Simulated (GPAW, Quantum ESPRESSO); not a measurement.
# Cl K ELNES/XANES of RbCl (Pm-3m) from DFT, part 3 of 4

Do two independent programs agree on the Cl K edge of RbCl (Pm-3m)? The same cell and functional are run with XSpectra and with GPAW.

Quantum ESPRESSO 7.5 and GPAW 26.7.0; core-hole supercells, plane-wave PAW LDA.

So far. Step 8 (Spectrum with FCH, Cl atom 2 (Quantum ESPRESSO)): The hole costs E(hole) − E(ground) = 2818.85 eV, and the lowest empty level of the hole cell lies at 8.67 eV, which puts the zero at 2827.52 eV. One term is added: -17.80 eV, since the hole is spin-paired here and a spin-polarised one costs that much less in the free atom (computed apart). The photon energy is then 2809.72 eV.

## (9) Another broadening

Level of this step: X-ray absorption near-edge structure, plane-wave PAW LDA, one-electron final states by a Lanczos continued fraction (Quantum ESPRESSO).

The final state's lifetime shortens with energy, so measured features broaden above the edge; the saved Lanczos coefficients are redrawn with a width that grows.

xspectra_plot.in reads:

```
&input_xspectra
   calculation='xanes_dipole', edge='K'
   prefix='x', outdir='tmp', xiabs=2, xe0=6.4791
   xonly_plot=.true., x_save_file='xanes.sav'
   xniter=3000, xcheck_conv=20, xerror=0.005
   xcoordcrys=.false., xepsilon(1)=1, xepsilon(2)=0, xepsilon(3)=0
/
&plot
   xnepoint=413, xemin=-10, xemax=45, terminator=.true., cut_occ_states=.true.
   gamma_mode='variable', gamma_energy(1)=4, gamma_energy(2)=25, gamma_value(1)=0.32, gamma_value(2)=2.5
/
&pseudos
   filecore='../Cl.wfc'
/
&cut_occ
   cut_desmooth=0.1, cut_stepl=0.05, cut_stepu=0.05, cut_ierror=1e-5
/
4 4 4 0 0 0
```

Run with:

```
$ OMP_NUM_THREADS=1 xspectra.x -in xspectra_plot.in > xspectra_plot.out
```

Numbers of over 12 decimals in the logs are rounded to 6 here.

Output:

```text
     [... banner and references ...]
Reading input_file
     -------------------------------------------------------------------------

     calculation: xanes_dipole

     xonly_plot: TRUE
        => only the spectrum plot

     main plot parameters:
        cut_occ_states: TRUE
        gamma_mode:  variable
        -> first, constant up to point ( 4.00, 0.32) [eV]
        -> then, linear up to point (25.00, 2.50) [eV]
        -> finally, constant up to xemax
        xemin [eV]: -10.00
        xemax [eV]:  45.00
        xnepoint:  413
[...]
xemin [eV]: -10.00
        xemax [eV]:  45.00
        xnepoint:  413
        energy-dependent broadening parameter:
         -> first, constant up to point ( 4.00, 0.32) [eV]
         -> then, linear up to point (25.00, 2.50) [eV]
         -> finally, constant up to xemax
        Core level energy [eV]:  -2822.
         (from electron binding energy of neutral atoms in X-ray data booklet)

     Cross-section successfully written in xanes.dat

     -------------------------------------------------------------------------
                                END JOB XSpectra
     -------------------------------------------------------------------------
[key lines of the parts left out:]
Fermi level [eV]:   4.2875
```

Run time: 1.1 s. Hardware: 1 MPI rank of Arm Neoverse V2, shared host; peak memory 0.05 GiB.

With a Lorentzian half width 0.32 eV up to 4 eV, rising linearly to 2.5 eV at 25 eV (counted from xe0, 2.2 eV below the zero used here), the maxima are 3.0 eV (1.61), 4.8 eV (1.78), 9.7 eV (0.76) and 18.2 eV (1.16).

## (10) Supercell with XCH, Cl atom 2 (Quantum ESPRESSO)

The holes are 6.5 Å apart. The excited electron is kept in the cell, where it fills the lowest empty states and screens the hole.

Changed against the first core-hole run: core hole to XCH.

scf.in reads:

```
&control
   calculation='scf', prefix='x', pseudo_dir='../pp', outdir='tmp', tprnfor=.true.
/
&system
   ibrav=0, nat=8, ntyp=3, nbnd=40
   ecutwfc=51, ecutrho=290
   occupations='smearing', smearing='gaussian', degauss=0.003
/
&electrons
   conv_thr=8.0e-08, electron_maxstep=120
   mixing_beta=0.5
/
ATOMIC_SPECIES
Rb 1.0 Rb.lda-spn-kjpaw.UPF
Cl0 1.0 Cl.lda-nl-kjpaw-1sch.UPF
Cl 1.0 Cl.lda-nl-kjpaw.UPF
CELL_PARAMETERS angstrom
  3.74000000 3.74000000 3.74000000
  -3.74000000 3.74000000 -3.74000000
  -3.74000000 -3.74000000 3.74000000
ATOMIC_POSITIONS crystal
Rb   0.00000000 0.00000000 0.00000000
Rb   0.00000000 0.50000000 0.50000000
Rb   0.50000000 0.00000000 0.50000000
Rb   0.50000000 0.50000000 0.00000000
Cl0  0.50000000 0.00000000 0.00000000
Cl   0.50000000 0.50000000 0.50000000
Cl   0.00000000 0.00000000 0.50000000
Cl   0.00000000 0.50000000 0.00000000
K_POINTS automatic
4 4 4 0 0 0
```

Run with:

```
$ OMP_NUM_THREADS=1 mpirun --oversubscribe --bind-to none -np 4 pw.x -nk 4 -in scf.in > scf.out
```

Output:

```text
     [... banner and references ...]
[banner, memory and clock lines left out]
using ibrav=0 with symmetry is DISCOURAGED, use correct ibrav instead

     G-vector sticks info

     bravais-lattice index     =            0
     lattice parameter (alat)  =      12.2414  a.u.
     unit-cell volume          =    1412.1193 (a.u.)^3
     number of atoms/cell      =            8
     number of atomic types    =            3
     number of electrons       =        65.00
     number of Kohn-Sham states=           40
     kinetic-energy cutoff     =      51.0000  Ry
     charge density cutoff     =     290.0000  Ry
     scf convergence threshold =      8.0E-08
     mixing beta               =       0.5000
     number of iterations used =            8  plain     mixing
     Exchange-correlation= SLA  PZ   NOGX NOGC
                           (   1   1   0   0   0   0   0)

     celldm(1)=  12.241400  celldm(2)=   0.000000  celldm(3)=   0.000000
     celldm(4)=   0.000000  celldm(5)=   0.000000  celldm(6)=   0.000000

     crystal axes: (cart. coord. in units of alat)
               a(1) = (   0.577350   0.577350   0.577350 )
               a(2) = (  -0.577350   0.577350  -0.577350 )
               a(3) = (  -0.577350  -0.577350   0.577350 )

     reciprocal axes: (cart. coord. in units 2 pi/alat)
               b(1) = ( -0.000000  0.866025  0.866025 )
               b(2) = ( -0.866025  0.866025  0.000000 )
               b(3) = ( -0.866025  0.000000  0.866025 )

     PseudoPot. #1 for Rb:     Pseudo is Projector augmented-wave + core cor, Zval =  9.0

     PseudoPot. #2 for Cl:     Pseudo is Projector augmented-wave + core cor, Zval =  8.0

[...]
estimated scf accuracy    <       0.00000029 Ry

     iteration #  8     ecut=    51.00 Ry     beta= 0.50
     Davidson diagonalization with overlap
     ethr =  2.95E-10,  avg # of iterations =  2.5

     End of self-consistent calculation

          k =-0.0000 0.0000 0.0000 (  8685 PWs)   bands (ev):

   -20.2853 -20.1458 -20.1458 -20.1458 -14.2098  -8.4511  -8.2447  -8.2447
    -5.0922  -5.0922  -5.0922  -4.8337  -4.8337  -4.8337  -4.1504  -4.1504
    -4.1504  -4.0267  -3.8734  -3.8734  -1.2359  -1.2359  -1.2359   3.1405
     3.1405   3.1405   3.4975   3.4975   3.4975   4.0473   4.0473   4.0473
     8.6030   9.4970   9.4970   9.7333   9.7333   9.7333  10.3805  10.7207

     [... bands of 7 further k-points ...]

     the Fermi energy is     9.9620 ev

!    total energy              =   -1240.05319593 Ry
     total all-electron energy =    -27296.311665 Ry
     estimated scf accuracy    <          1.9E-09 Ry
     smearing contrib. (-TS)   =      -0.00020318 Ry
     internal energy E=F+TS    =   -1240.05299275 Ry

     The total energy is F=E-TS. E is the sum of the following terms:
     one-electron contribution =     -30.89524674 Ry
     hartree contribution      =      48.00240936 Ry
     xc contribution           =    -105.91414496 Ry
     ewald contribution        =    -273.86293796 Ry
     one-center paw contrib.   =    -877.38307245 Ry

     convergence has been achieved in   8 iterations

     Forces acting on atoms (cartesian axes, Ry/au):

     atom    1 type  1   force =    -0.00000000   -0.00000000    0.00000000
     atom    2 type  1   force =     0.00000000    0.00000000    0.00000000
     atom    3 type  1   force =     0.00000000   -0.00000000   -0.00000000
[...]
atom    7 type  3   force =    -0.00000000    0.00000000    0.00000000
     atom    8 type  3   force =    -0.00000000    0.00000000    0.00000000

     Total force =     0.000000     Total SCF correction =     0.000000

     XML data file, charge density, pseudopotentials, collected wavefunctions
```

Run time: 16 s. Hardware: 4 MPI ranks; peak memory 0.25 GiB.

Energy with the hole: -371385.240 eV, cores included.

## (11) Excitation energy, Cl atom 2 (Quantum ESPRESSO)

With the excited electron kept in the cell the system stays neutral, and the energy difference is an excitation energy by itself. In a small cell that electron takes up a good share of the lowest empty band, or all of one, which shifts the value from the true onset.

The total-energy difference is 2828.50 eV. With the free-atom term of -17.80 eV for this edge, the photon energy is 2810.70 eV.

## (12) Ground state of the crystal (GPAW)

The second program starts from its own ground state, on the same cell and functional.

scf.py reads:

```python
import numpy as np
from ase import Atoms
from ase.parallel import parprint, paropen
from gpaw import GPAW, PW, FermiDirac, Mixer, MixerDif, setup_paths
from gpaw.test import gen
setup_paths.insert(0, '.')
gen('Cl', name='nch1s', xcname='LDA', corehole=(1, 0, 0), write_xml=True)
from gpaw.mpi import world
world.barrier()

atoms = Atoms('RbCl',
    cell=[[3.74, 0, 0],
     [0, 3.74, 0],
     [0, 0, 3.74]],
    scaled_positions=[[0, 0, 0],
     [0.5, 0.5, 0.5]],
    pbc=True)
atoms.calc = calc = GPAW(legacy_gpaw=True, mode=PW(500), xc='LDA', setups={1: 'nch1s'},
    kpts={'size': (7, 7, 7), 'gamma': True}, occupations=FermiDirac(0.05),
    charge=0, mixer=Mixer(0.1, 5, 50), maxiter=150,
    convergence={'density': 0.0001}, txt='scf.txt')
energy = atoms.get_potential_energy() + calc.get_reference_energy()
ef = calc.get_fermi_level()
out = dict(energy=energy, fermi=ef, forces=atoms.get_forces().tolist())
parprint(f'all-electron energy {energy:.4f} eV, Fermi level {ef:.4f} eV')
ev = np.array([[calc.get_eigenvalues(k, s) for k in range(len(calc.get_ibz_k_points()))] for s in range(calc.get_number_of_spins())])
out['homo'], out['lumo'], out['counts'] = ev[ev < ef].max(), ev[ev > ef].min(), sorted(set((ev < ef).sum((0, 2)).tolist()))
out['filled'] = (ev[:, 0] < ef).sum(1).tolist()
import json
with paropen('out.json', 'w') as f:
    json.dump(out, f)
```

Run with:

```
$ OMP_NUM_THREADS=1 mpirun -n 4 gpaw python scf.py
```

Output:

```text
Input parameters:
  convergence: {density: 0.0001}
  kpts: {gamma: True,
         size: (7, 7, 7)}
  maxiter: 150
  mixer: {backend: pulay,
          beta: 0.1,
          method: separate,
          nmaxold: 5,
          weight: 50}
  mode: {ecut: 500.0,
         name: pw}
  occupations: {fixmagmom: False,
                name: fermi-dirac,
                width: 0.05}
  setups: {1: nch1s}

Initialize ...

[...]
--------------------------------
3s(2) :    -0.760282     1.143215
*s    :     0.239718
3p(5) :    -0.319739     1.008389
*p    :     0.680261
*d    :     0.000000
--------------------------------

Diagonalizing with gridspacing h=0.050

state   all-electron     PAW
-------------------------------
3s:      -0.760282    -0.760987
3p:      -0.319739    -0.320416
*d:                    0.046341
*f:                    0.076040
-------------------------------
all-electron energy -93533.1132 eV, Fermi level 4.2507 eV
[key lines of the parts left out:]
Converged after 11 iterations.
Dipole moment: (-0.000000, -0.000000, -0.000000) |e|*Ang
Free energy:     -7.226871
Fermi level: 4.25074
```

The mesh shows a gap of 5.33 eV, so the hole is first treated in a charged cell, without the excited electron.

## (13) Spectrum without a core hole, Cl atom 2 (GPAW)

This cheap baseline ignores the attraction of the hole: it shows the absorber's empty states as they are in the ground state. The data set with a hole of occupation 0 only carries the core orbital.

xas.py reads:

```python
import numpy as np
from ase import Atoms
from ase.parallel import parprint, paropen
from gpaw import GPAW, PW, FermiDirac, Mixer, MixerDif, setup_paths
from gpaw.test import gen
setup_paths.insert(0, '.')
gen('Cl', name='nch1s', xcname='LDA', corehole=(1, 0, 0), write_xml=True)
from gpaw.mpi import world
world.barrier()

atoms = Atoms('RbCl',
    cell=[[3.74, 0, 0],
     [0, 3.74, 0],
     [0, 0, 3.74]],
    scaled_positions=[[0, 0, 0],
     [0.5, 0.5, 0.5]],
    pbc=True)
atoms.calc = calc = GPAW(legacy_gpaw=True, mode=PW(500), xc='LDA', setups={1: 'nch1s'},
    kpts={'size': (7, 7, 7), 'gamma': True}, occupations=FermiDirac(0.02),
    charge=0, mixer=Mixer(0.1, 5, 50), maxiter=150,
    convergence={'density': 0.0001}, txt='scf.txt')
energy = atoms.get_potential_energy() + calc.get_reference_energy()
ef = calc.get_fermi_level()
out = dict(energy=energy, fermi=ef, forces=atoms.get_forces().tolist())
parprint(f'all-electron energy {energy:.4f} eV, Fermi level {ef:.4f} eV')
ev = np.array([[calc.get_eigenvalues(k, s) for k in range(len(calc.get_ibz_k_points()))] for s in range(calc.get_number_of_spins())])
out['homo'], out['lumo'], out['counts'] = ev[ev < ef].max(), ev[ev > ef].min(), sorted(set((ev < ef).sum((0, 2)).tolist()))
out['filled'] = (ev[:, 0] < ef).sum(1).tolist()

from ase.units import Ha
from gpaw.xas import dipole_matrix_elements
nb = int(calc.get_number_of_electrons() / 2) + 34
top = nb
nscf = calc.fixed_density(kpts={'size': (6, 6, 6), 'gamma': True},
    convergence={'eigenstates': 1.0}, txt='nscf.txt')
nscf.diagonalize_full_hamiltonian(nbands=nb)
cell = atoms.cell.array
ops = [cell.T @ U.T @ np.linalg.inv(cell.T) for U in nscf.wfs.kd.symmetry.op_scc]
filled = [8]  # bands filled in the ground state, by spin
E = np.arange(-25, 34, 0.1)
fwhm = np.interp(E, [4, 25], [0.9, 3.5])
Y, X, zero, highest = 0, 0, 1e9, 1e9
for spin in range(nscf.get_number_of_spins()):
    wfs = nscf.wfs
    A = dipole_matrix_elements(wfs.setups[1])
    eps = np.zeros((wfs.kd.nibzkpts, nb))
    d = np.zeros((3, A.shape[1], wfs.kd.nibzkpts, nb), complex)
    for kpt in wfs.kpt_u:
        if kpt.s == spin and 1 in kpt.P_ani:
            eps[kpt.k] = kpt.eps_n * Ha
            d[:, :, kpt.k] = (kpt.weight * wfs.nspins / 2) ** 0.5 * np.inner(A, kpt.P_ani[1])
    world.sum(eps)
    world.sum(d)
    T = np.einsum('amkn,bmkn->abkn', d, d.conj()).real
    T = sum(np.einsum('ai,ijkn,bj->abkn', R, T, R) for R in ops) / len(ops)
    empty = np.ones_like(eps, bool) & (np.arange(nb) >= filled[spin])
    zero, highest = min(zero, eps[empty].min()), min(highest, eps[:, top - 1].min())
    lines = [(eps, T, empty)] if spin == 0 else lines + [(eps, T, empty)]
for eps, T, empty in lines:
    f = np.einsum('aakn->akn', T).reshape(3, -1)
    x = eps.ravel() - zero
    w = np.interp(x, E, fwhm) / 2.35482
    g = np.exp(-0.5 * ((E[:, None] - x) / w) ** 2) / (w * (2 * np.pi) ** 0.5)
    Y = Y + (f * empty.ravel()) @ g.T
    X = X + (f * ~empty.ravel()) @ g.T
out.update(E=E.round(2).tolist(), xas=Y.tolist(), xes=X.tolist(), zero=zero, valid=highest - zero, nk=len(eps), nb=nb)
for i in range(0, len(E), 10):
    parprint(f'{E[i]:7.2f}', *(f'{v:10.3e}' for v in Y[:, i]))
import json
with paropen('out.json', 'w') as f:
    json.dump(out, f)
```

Run with:

```
$ OMP_NUM_THREADS=1 mpirun -n 4 gpaw python xas.py
```

Output:

```text
Input parameters:
  convergence: {density: 0.0001}
  kpts: {gamma: True,
         size: (7, 7, 7)}
  maxiter: 150
  mixer: {backend: pulay,
          beta: 0.1,
          method: separate,
          nmaxold: 5,
          weight: 50}
  mode: {ecut: 500.0,
         name: pw}
  occupations: {fixmagmom: False,
                name: fermi-dirac,
                width: 0.02}
  setups: {1: nch1s}

Initialize ...

[...]
*p    :     0.680261
*d    :     0.000000
--------------------------------

Diagonalizing with gridspacing h=0.050

state   all-electron     PAW
-------------------------------
3s:      -0.760282    -0.760987
3p:      -0.319739    -0.320416
*d:                    0.046341
*f:                    0.076040
-------------------------------
all-electron energy -93533.1132 eV, Fermi level 4.2507 eV
[...]
32.00  1.599e-06  1.599e-06  1.599e-06
  33.00  1.281e-06  1.281e-06  1.281e-06
[key lines of the parts left out:]
Converged after 11 iterations.
Dipole moment: (-0.000000, -0.000000, -0.000000) |e|*Ang
Free energy:     -7.226871
Fermi level: 4.25074
```

The Cl K spectrum, Cl atom 2, no core hole (energy from the lowest empty level; intensity scaled to a mean of 1 over the first 20 eV):

```
E (eV)  intensity
 -2.00       0.00
 -1.25       0.00
 -0.50       0.00
  0.25       0.02
  1.00       0.26
  1.75       0.73
  2.50       1.08
  3.25       1.11
  4.00       1.46
  4.75       2.87
  5.50       2.79
  6.25       1.53
  7.00       0.88
  7.75       0.51
  8.50       0.46
  9.25       0.70
 10.00       0.81
 10.75       0.65
 11.50       0.66
 12.25       0.71
 13.00       0.67
 13.75       0.68
 14.50       0.81
 15.25       0.92
 16.00       0.94
 16.75       0.95
 17.50       1.04
 18.25       1.16
 19.00       1.23
 19.75       1.19
 20.50       1.08
 21.25       0.97
 22.00       0.89
 22.75       0.85
 23.50       0.84
 24.25       0.86
 25.00       0.94
 25.75       1.02
 26.50       1.07
 27.25       1.05
 28.00       0.99
 28.75       0.92
 29.50       0.87
```

Main maxima below 24 eV (height): 5.1 eV (3.14), 9.8 eV (0.82) and 19.1 eV (1.23). 

The same matrix elements for filled bands give the Cl K emission of Cl atom 2 (ground-state approximation; energy from the lowest empty level, largest value 1):

```
E (eV)  emission
-24.00      0.00
-23.25      0.00
-22.50      0.00
-21.75      0.00
-21.00      0.00
-20.25      0.00
-19.50      0.00
-18.75      0.00
-18.00      0.00
-17.25      0.00
-16.50      0.00
-15.75      0.00
-15.00      0.00
-14.25      0.01
-13.50      0.01
-12.75      0.00
-12.00      0.00
-11.25      0.00
-10.50      0.00
 -9.75      0.00
 -9.00      0.00
 -8.25      0.00
 -7.50      0.07
 -6.75      0.62
 -6.00      1.00
 -5.25      0.52
 -4.50      0.02
 -3.75      0.00
 -3.00      0.00
 -2.25      0.00
 -1.50      0.00
 -0.75      0.00
  0.00      0.00
  0.75      0.00
  1.50      0.00
  2.25      0.00
  3.00      0.00
```

Emission maxima: -5.8 eV (1.00).

## (14) Supercell without a hole, the energy reference (GPAW)

Total energies of two programs can't be mixed, so the cell and mesh of GPAW's hole run get a reference energy of their own.

scf.py: that of step 12 with these lines changed.

```diff
@@ -10,11 +10,17 @@
 
-atoms = Atoms('RbCl',
-    cell=[[3.74, 0, 0],
-     [0, 3.74, 0],
-     [0, 0, 3.74]],
+atoms = Atoms('Rb4Cl4',
+    cell=[[3.74, 3.74, 3.74],
+     [-3.74, 3.74, -3.74],
+     [-3.74, -3.74, 3.74]],
     scaled_positions=[[0, 0, 0],
-     [0.5, 0.5, 0.5]],
+     [0, 0.5, 0.5],
+     [0.5, 0, 0.5],
+     [0.5, 0.5, 0],
+     [0.5, 0, 0],
+     [0.5, 0.5, 0.5],
+     [0, 0, 0.5],
+     [0, 0.5, 0]],
     pbc=True)
-atoms.calc = calc = GPAW(legacy_gpaw=True, mode=PW(500), xc='LDA', setups={1: 'nch1s'},
-    kpts={'size': (7, 7, 7), 'gamma': True}, occupations=FermiDirac(0.05),
+atoms.calc = calc = GPAW(legacy_gpaw=True, mode=PW(500), xc='LDA', setups={4: 'nch1s'},
+    kpts={'size': (4, 4, 4), 'gamma': True}, occupations=FermiDirac(0.02),
     charge=0, mixer=Mixer(0.1, 5, 50), maxiter=150,
```

Run with:

```
$ OMP_NUM_THREADS=1 mpirun -n 4 gpaw python scf.py
```

Output:

```text
Input parameters:
  convergence: {density: 0.0001}
  kpts: {gamma: True,
         size: (4, 4, 4)}
  maxiter: 150
  mixer: {backend: pulay,
          beta: 0.1,
          method: separate,
          nmaxold: 5,
          weight: 50}
  mode: {ecut: 500.0,
         name: pw}
  occupations: {fixmagmom: False,
                name: fermi-dirac,
                width: 0.02}
  setups: {4: nch1s}

Initialize ...

[...]
3s(2) :    -0.760282     1.143215
*s    :     0.239718
3p(5) :    -0.319739     1.008389
*p    :     0.680261
*d    :     0.000000
--------------------------------

Diagonalizing with gridspacing h=0.050

state   all-electron     PAW
-------------------------------
3s:      -0.760282    -0.760987
3p:      -0.319739    -0.320416
*d:                    0.046341
*f:                    0.076040
-------------------------------
all-electron energy -374132.4526 eV, Fermi level 4.2508 eV
[key lines of the parts left out:]
Converged after 11 iterations.
Dipole moment: (0.000000, 0.000000, 0.000000) |e|*Ang
Free energy:    -28.907260
Fermi level: 4.25076
```

Reference energy: -374132.453 eV with the cores included.

(Part 3 of 4 ends here.)

[Banner, clock and machine lines of the logs are left out without a mark of their own.]

[Logs are printed without paths, hosts, clocks, repeated set-up lines and the standing remarks that a program may print on its own settings, such as how far it seeks lower states.]

[Hosts, paths, dates, database ids (printed as entryN), source tags and the programs' standing remarks are cut or masked in the printed files.]

[Lists of maxima count a maximum above −3 eV only where it reaches 4 % of the highest in the window and stands out from its surroundings by 2 % of it (1.5 % where it reaches 55 %); shoulders and weaker maxima are passed over, and of the rest the first, up to two pre-edge ones and the few strongest are named.]
